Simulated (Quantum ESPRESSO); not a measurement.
# Cu3N: valence-band photoemission, part 17 of 20

What would valence photoemission of Cu3N look like, and what sets its shape?

Quantum ESPRESSO 7.5; DFT, PBEsol, plane waves, ultrasoft GBRV pseudopotentials, scalar-relativistic (the session's first sound run).

So far. Step 10 (With LDA: self-consistent run): The run ends at a pressure of -7.97 GPa. Step 14 (A coarser DOS mesh: self-consistent run): The run ends at a pressure of -4.01 GPa.

The database entry behind the starting cell differs from later determinations by our own check (0.1 to 0.3 % short, probably kX units), so it need not match the best structure at ambient conditions.

**18. Other settings: levels for the DOS**

Level of this step: DFT, PBEsol, plane waves, ultrasoft GBRV pseudopotentials, scalar-relativistic; changed: ecutwfc = 24, mixing_beta = 0.7, mixing_mode = "local-TF" (Quantum ESPRESSO).

The levels for the density of states are solved on the fixed potential, without another SCF cycle.

Contents of nscf.in:

```
&control
  calculation = 'nscf'
  prefix = 'pes'
  outdir = './tmp'
  pseudo_dir = './pp'
  verbosity = 'high'
/
&system
  ibrav = 0
  nat = 4
  ntyp = 3
  ecutwfc = 24.0
  ecutrho = 120.0
  occupations = 'smearing'
  nbnd = 44
  smearing = 'fd'
  degauss = 0.00147
  nspin = 2
  starting_magnetization(1) = 0.032
  starting_magnetization(2) = -0.032
/
&electrons
  conv_thr = 2.4e-08
  mixing_beta = 0.7
  electron_maxstep = 120
  mixing_mode = 'local-TF'
  diago_full_acc = .true.
  mixing_ndim = 12
/
ATOMIC_SPECIES
Cu 63.5460 cu_pbesol_v1.2.uspp.F.UPF
Cu1 63.5460 cu_pbesol_v1.2.uspp.F.UPF
N 14.0070 n_pbesol_v1.2.uspp.F.UPF
CELL_PARAMETERS angstrom
 3.807000000 0.000000000 0.000000000
 0.000000000 3.807000000 0.000000000
 0.000000000 0.000000000 3.807000000
ATOMIC_POSITIONS crystal
Cu 0.000000000 0.000000000 0.500000000
Cu1 0.000000000 0.500000000 0.000000000
Cu 0.500000000 0.000000000 0.000000000
N 0.000000000 0.000000000 0.000000000
K_POINTS automatic
10 10 10 0 0 0
```

On the command line:

```console
$ OMP_NUM_THREADS=1 mpirun -n 4 pw.x -nk 4 -in nscf.in > nscf.out
```

The program printed:

```text
[banner, memory and clock lines left out]
Program PWSCF v.7.5 starts

          URL

     Atomic positions and unit cell read from directory:
     ./tmp/pes.save/

     Message from routine setup:
     using ibrav=0 with symmetry is DISCOURAGED, use correct ibrav instead

     G-vector sticks info

     bravais-lattice index     =            0
     lattice parameter (alat)  =       7.1942  a.u.
     unit-cell volume          =     372.3447 (a.u.)^3
     number of atoms/cell      =            4
     number of atomic types    =            3
     number of electrons       =        62.00
     number of Kohn-Sham states=           44
     kinetic-energy cutoff     =      24.0000  Ry
     charge density cutoff     =     120.0000  Ry
     Exchange-correlation= SLA  PW   PSX  PSC
                           (   1   4  10   8   0   0   0)

     celldm(1)=   7.194187  celldm(2)=   0.000000  celldm(3)=   0.000000
     celldm(4)=   0.000000  celldm(5)=   0.000000  celldm(6)=   0.000000

     crystal axes: (cart. coord. in units of alat)
               a(1) = (   1.000000   0.000000   0.000000 )
               a(2) = (   0.000000   1.000000   0.000000 )
               a(3) = (   0.000000   0.000000   1.000000 )

     reciprocal axes: (cart. coord. in units 2 pi/alat)
               b(1) = (  1.000000  0.000000  0.000000 )
               b(2) = (  0.000000  1.000000  0.000000 )
               b(3) = (  0.000000  0.000000  1.000000 )

     PseudoPot. # 1 for Cu read from file:
     ./pp/cu_pbesol_v1.2.uspp.F.UPF
     Pseudo is Ultrasoft + core correction, Zval = 19.0
     Generated by new atomic code, or converted to UPF format
     Using radial grid of  867 points,  6 beta functions with:
                l(1) =   0
                l(2) =   0
                l(3) =   1
                l(4) =   1
                l(5) =   2
                l(6) =   2
     Q(r) pseudized with  8 coefficients,  rinner =    1.150   1.150   1.150
                                                       1.150   1.150

     PseudoPot. # 2 for Cu read from file:
     ./pp/cu_pbesol_v1.2.uspp.F.UPF
     Pseudo is Ultrasoft + core correction, Zval = 19.0
     Generated by new atomic code, or converted to UPF format
     Using radial grid of  867 points,  6 beta functions with:
                l(1) =   0
                l(2) =   0
                l(3) =   1
                l(4) =   1
                l(5) =   2
                l(6) =   2
     Q(r) pseudized with  8 coefficients,  rinner =    1.150   1.150   1.150
                                                       1.150   1.150

     PseudoPot. # 3 for N  read from file:
     ./pp/n_pbesol_v1.2.uspp.F.UPF
     Pseudo is Ultrasoft + core correction, Zval =  5.0
     Generated by new atomic code, or converted to UPF format
     Using radial grid of  729 points,  4 beta functions with:
                l(1) =   0
                l(2) =   0
                l(3) =   1
                l(4) =   1
     Q(r) pseudized with  8 coefficients,  rinner =    0.900   0.900   0.900

     atomic species   valence    mass     pseudopotential
     Cu               19.00    63.54600     Cu( 1.00)
     Cu1              19.00    63.54600     Cu( 1.00)
     N                 5.00    14.00700     N ( 1.00)

     Starting magnetic structure
     atomic species   magnetization
     Cu              0.032
     Cu1            -0.032
     N               0.000

     16 Sym. Ops., with inversion, found

                                    s                        frac. trans.

      isym =  1     identity

 cryst.   s( 1) = (     1          0          0      )
                  (     0          1          0      )
                  (     0          0          1      )

 cart.    s( 1) = (  1.0000000  0.0000000  0.0000000 )
                  (  0.0000000  1.0000000  0.0000000 )
                  (  0.0000000  0.0000000  1.0000000 )

      isym =  2     180 deg rotation - cart. axis [0,0,1]

 cryst.   s( 2) = (    -1          0          0      )
                  (     0         -1          0      )
                  (     0          0          1      )

 cart.    s( 2) = ( -1.0000000  0.0000000  0.0000000 )
                  (  0.0000000 -1.0000000  0.0000000 )
                  (  0.0000000  0.0000000  1.0000000 )

      isym =  3     180 deg rotation - cart. axis [0,1,0]

 cryst.   s( 3) = (    -1          0          0      )
                  (     0          1          0      )
                  (     0          0         -1      )

 cart.    s( 3) = ( -1.0000000  0.0000000  0.0000000 )
                  (  0.0000000  1.0000000  0.0000000 )
                  (  0.0000000  0.0000000 -1.0000000 )

      isym =  4     180 deg rotation - cart. axis [1,0,0]

 cryst.   s( 4) = (     1          0          0      )
                  (     0         -1          0      )
                  (     0          0         -1      )

 cart.    s( 4) = (  1.0000000  0.0000000  0.0000000 )
                  (  0.0000000 -1.0000000  0.0000000 )
                  (  0.0000000  0.0000000 -1.0000000 )

      isym =  5     180 deg rotation - cart. axis [1,0,1]

 cryst.   s( 5) = (     0          0          1      )
[...]
cart.    s( 5) = (  0.0000000  0.0000000  1.0000000 )
[...]
isym =  6     180 deg rotation - cart. axis [-1,0,1]

 cryst.   s( 6) = (     0          0         -1      )
[...]
cart.    s( 6) = (  0.0000000  0.0000000 -1.0000000 )
[...]
isym =  7      90 deg rotation - cart. axis [0,1,0]

 cryst.   s( 7) = (     0          0         -1      )
[...]
cart.    s( 7) = (  0.0000000  0.0000000  1.0000000 )
[...]
isym =  8      90 deg rotation - cart. axis [0,-1,0]

 cryst.   s( 8) = (     0          0          1      )
[...]
cart.    s( 8) = (  0.0000000  0.0000000 -1.0000000 )
[...]
isym =  9     inversion

 cryst.   s( 9) = (    -1          0          0      )
[...]
cart.    s( 9) = ( -1.0000000  0.0000000  0.0000000 )
[...]
isym = 10     inv. 180 deg rotation - cart. axis [0,0,1]

 cryst.   s(10) = (     1          0          0      )
[...]
cart.    s(10) = (  1.0000000  0.0000000  0.0000000 )
[...]
isym = 11     inv. 180 deg rotation - cart. axis [0,1,0]

 cryst.   s(11) = (     1          0          0      )
[...]
cart.    s(11) = (  1.0000000  0.0000000  0.0000000 )
[...]
isym = 12     inv. 180 deg rotation - cart. axis [1,0,0]

 cryst.   s(12) = (    -1          0          0      )
[...]
24.8655  26.8857  27.6717  28.3624

     occupation numbers
[...]
0.0000   0.0000   0.0000   0.0000

          k = 0.0000 0.0000-0.5000 (   756 PWs)   bands (ev):

  -102.7139-102.6771-102.6381 -60.2521 -60.2521 -60.2005 -59.9533 -59.9335
[...]
24.1762  27.1115  28.3466  28.3466

     occupation numbers
[...]
0.0000   0.0000   0.0000   0.0000

          k = 0.0000 0.1000 0.1000 (   746 PWs)   bands (ev):

  -102.6838-102.6779-102.6602 -60.2228 -60.2137 -60.2062 -59.9477 -59.9298
[...]
23.8576  25.9095  26.4327  27.1431

     occupation numbers
[...]
0.0000   0.0000   0.0000   0.0000

          k = 0.0000 0.1000 0.2000 (   746 PWs)   bands (ev):

  -102.6806-102.6708-102.6576 -60.2235 -60.2131 -60.2019 -59.9413 -59.9343
[...]
24.4555  25.9515  26.8888  28.1291

     occupation numbers
[...]
0.0000   0.0000   0.0000   0.0000

          k = 0.0000 0.1000 0.3000 (   739 PWs)   bands (ev):

  -102.6760-102.6584-102.6453 -60.2069 -60.2040 -60.1646 -59.9352 -59.9089
[...]
occupation numbers
[...]
k = 0.0000 0.1000 0.4000 (   744 PWs)   bands (ev):

  -102.6743-102.6651-102.6519 -60.2100 -60.2034 -60.1860 -59.9333 -59.9135
[...]
occupation numbers
[...]
k = 0.0000 0.1000-0.5000 (   750 PWs)   bands (ev):

  -102.6795-102.6711-102.6621 -60.2250 -60.2040 -60.1898 -59.9436 -59.9290
[...]
occupation numbers
[...]
k = 0.0000 0.2000 0.2000 (   738 PWs)   bands (ev):

  -102.6802-102.6593-102.6407 -60.2062 -60.1947 -60.1728 -59.9573 -59.8925
[...]
occupation numbers
[...]
k = 0.0000 0.2000 0.3000 (   741 PWs)   bands (ev):

  -102.6698-102.6626-102.6556 -60.2217 -60.2035 -60.1569 -59.9346 -59.9127
[...]
occupation numbers
[...]
k = 0.0000 0.2000 0.4000 (   744 PWs)   bands (ev):

  -102.6716-102.6658-102.6588 -60.2296 -60.2052 -60.1600 -59.9491 -59.9197
[...]
occupation numbers
[...]
k = 0.0000 0.2000-0.5000 (   740 PWs)   bands (ev):

  -102.6776-102.6607-102.6432 -60.2101 -60.2045 -60.1594 -59.9256 -59.9095
[...]
occupation numbers
[...]
k = 0.0000 0.3000 0.3000 (   744 PWs)   bands (ev):

  -102.6750-102.6682-102.6539 -60.2358 -60.2152 -60.1521 -59.9527 -59.9343
[...]
occupation numbers
[...]
k = 0.0000 0.3000 0.4000 (   743 PWs)   bands (ev):

[...]
k = 0.0000 0.3000-0.5000 (   740 PWs)   bands (ev):

[...]
k = 0.0000 0.4000 0.4000 (   736 PWs)   bands (ev):

[...]
k = 0.0000 0.4000-0.5000 (   744 PWs)   bands (ev):

[...]
k = 0.0000-0.5000-0.5000 (   720 PWs)   bands (ev):

[...]
k = 0.1000 0.1000 0.1000 (   742 PWs)   bands (ev):

[...]
k = 0.1000 0.1000-0.5000 (   740 PWs)   bands (ev):

[...]
k = 0.1000 0.2000-0.5000 (   740 PWs)   bands (ev):

[...]
k = 0.1000 0.3000-0.5000 (   732 PWs)   bands (ev):

[...]
k = 0.1000 0.4000-0.5000 (   738 PWs)   bands (ev):

[...]
k = 0.1000-0.5000-0.5000 (   744 PWs)   bands (ev):

[...]
k = 0.2000 0.2000-0.5000 (   746 PWs)   bands (ev):

[...]
k = 0.2000 0.3000-0.5000 (   740 PWs)   bands (ev):

[...]
k = 0.2000 0.4000-0.5000 (   734 PWs)   bands (ev):

[...]
k = 0.2000-0.5000-0.5000 (   732 PWs)   bands (ev):

[...]
k = 0.3000 0.3000-0.5000 (   740 PWs)   bands (ev):

[...]
k = 0.3000 0.4000-0.5000 (   728 PWs)   bands (ev):

[...]
k = 0.3000-0.5000-0.5000 (   732 PWs)   bands (ev):

[...]
k = 0.4000 0.4000-0.5000 (   718 PWs)   bands (ev):

[...]
k = 0.4000-0.5000-0.5000 (   716 PWs)   bands (ev):

[...]
k =-0.5000-0.5000-0.5000 (   720 PWs)   bands (ev):

[...]
k = 0.0000-0.5000 0.0000 (   756 PWs)   bands (ev):

[...]
1.0000   1.0000   1.0000   1.0000   1.0000   1.0000   1.0000  
[... cut ...]
  1.0000   1.0000   1.0000
[...]
k = 0.0000 0.4000-0.5000 (   744 PWs)   bands (ev):

[...]
k = 0.0000-0.5000-0.5000 (   720 PWs)   bands (ev):

[...]
k = 0.1000 0.1000-0.5000 (   740 PWs)   bands (ev):

[...]
k = 0.1000 0.2000 0.3000 (   742 PWs)   bands (ev):

[...]
k = 0.1000 0.2000 0.4000 (   746 PWs)   bands (ev):

[...]
k = 0.1000 0.2000-0.5000 (   740 PWs)   bands (ev):

[...]
k = 0.1000 0.3000 0.3000 (   742 PWs)   bands (ev):

[...]
k = 0.1000 0.3000 0.4000 (   747 PWs)   bands (ev):

[...]
occupation numbers
[...]
k = 0.1000 0.3000-0.5000 (   732 PWs)   bands (ev):

  -102.6525-102.6502-102.6490 -60.2226 -60.1748 -60.1135 -59.9317 -59.9111
[...]
occupation numbers
[...]
k = 0.1000 0.4000 0.4000 (   734 PWs)   bands (ev):

  -102.6586-102.6535-102.6460 -60.2420 -60.1772 -60.1072 -59.9359 -59.9321
[...]
occupation numbers
[...]
k = 0.1000 0.4000-0.5000 (   738 PWs)   bands (ev):

  -102.6625-102.6557-102.6513 -60.2502 -60.1920 -60.1082 -59.9527 -59.9307
[...]
occupation numbers
[...]
k = 0.1000-0.5000-0.5000 (   744 PWs)   bands (ev):

  -102.6647-102.6626-102.6625 -60.2617 -60.2080 -60.1158 -59.9571 -59.9474
[...]
24.2247  24.3792  27.0519  27.1240

     occupation numbers
[...]
0.0000   0.0000   0.0000   0.0000

          k = 0.2000 0.2000 0.2000 (   736 PWs)   bands (ev):

  -102.6701-102.6701-102.6337 -60.2266 -60.1720 -60.1720 -59.9274 -59.9274
[...]
24.7332  25.3866  27.4828  27.4828

     occupation numbers
[...]
0.0000   0.0000   0.0000   0.0000

          k = 0.2000 0.2000 0.3000 (   742 PWs)   bands (ev):

  -102.6688-102.6624-102.6577 -60.2588 -60.1654 -60.1591 -59.9649 -59.9434
[...]
24.5187  25.6394  27.5905  28.0281

     occupation numbers
[...]
0.0000   0.0000   0.0000   0.0000

          k = 0.2000 0.2000 0.4000 (   749 PWs)   bands (ev):

  -102.6770-102.6690-102.6667 -60.2590 -60.1819 -60.1813 -59.9696 -59.9574
[...]
23.7774  25.9007  26.9405  28.4858

     occupation numbers
     1.0000   1.0000   1.0000   1.0000   1.0000   1.0000   1.0000   1.0000
     1.0000   1.0000   1.0000   1.0000   1.0000   1.0000   1.0000   1.0000
     1.0000   1.0000   1.0000   1.0000   1.0000   1.0000   1.0000   1.0000
     1.0000   1.0000   1.0000   1.0000   1.0000   1.0000   1.0000   0.0000
     0.0000   0.0000   0.0000   0.0000   0.0000   0.0000   0.0000   0.0000
     0.0000   0.0000   0.0000   0.0000

          k = 0.2000 0.2000-0.5000 (   746 PWs)   bands (ev):

  -102.6704-102.6662-102.6625 -60.2446 -60.1852 -60.1752 -59.9624 -59.9442
   -59.9173 -59.8966 -59.8961 -59.8620  -5.5061   3.2913   4.3551   4.3553
     7.3773   7.4912   7.6403   7.6899   7.6908   7.9325   7.9951   8.1752
     8.2629   8.3302   8.4188   8.5674   8.7118   9.3625  10.0983  13.239
```

Wall time 16 s (4 MPI ranks of Intel Xeon Platinum 8488C (Sapphire Rapids), shared host).

The run finished with changed settings (ecutwfc = 24, mixing_beta = 0.7 and mixing_mode = "local-TF"); it serves as a test.

(Part 17 of 20 ends here.)

[Logs are printed without paths, hosts, clocks, repeated set-up lines and the standing remarks that a program may print on its own settings, such as how far it seeks lower states.]

[Hosts, paths, dates, database ids (printed as entryN), source tags and the programs' standing remarks are cut or masked in the printed files.]

[Maps of the electrostatic potential energy from the unnamed code leave out the sawtooth potential of an applied field or a dipole correction, so their vacuum need not be flat; work functions include it.]

[Peak lists hold at most the 14 tallest peaks of each spectrum; further lines can be left out.]
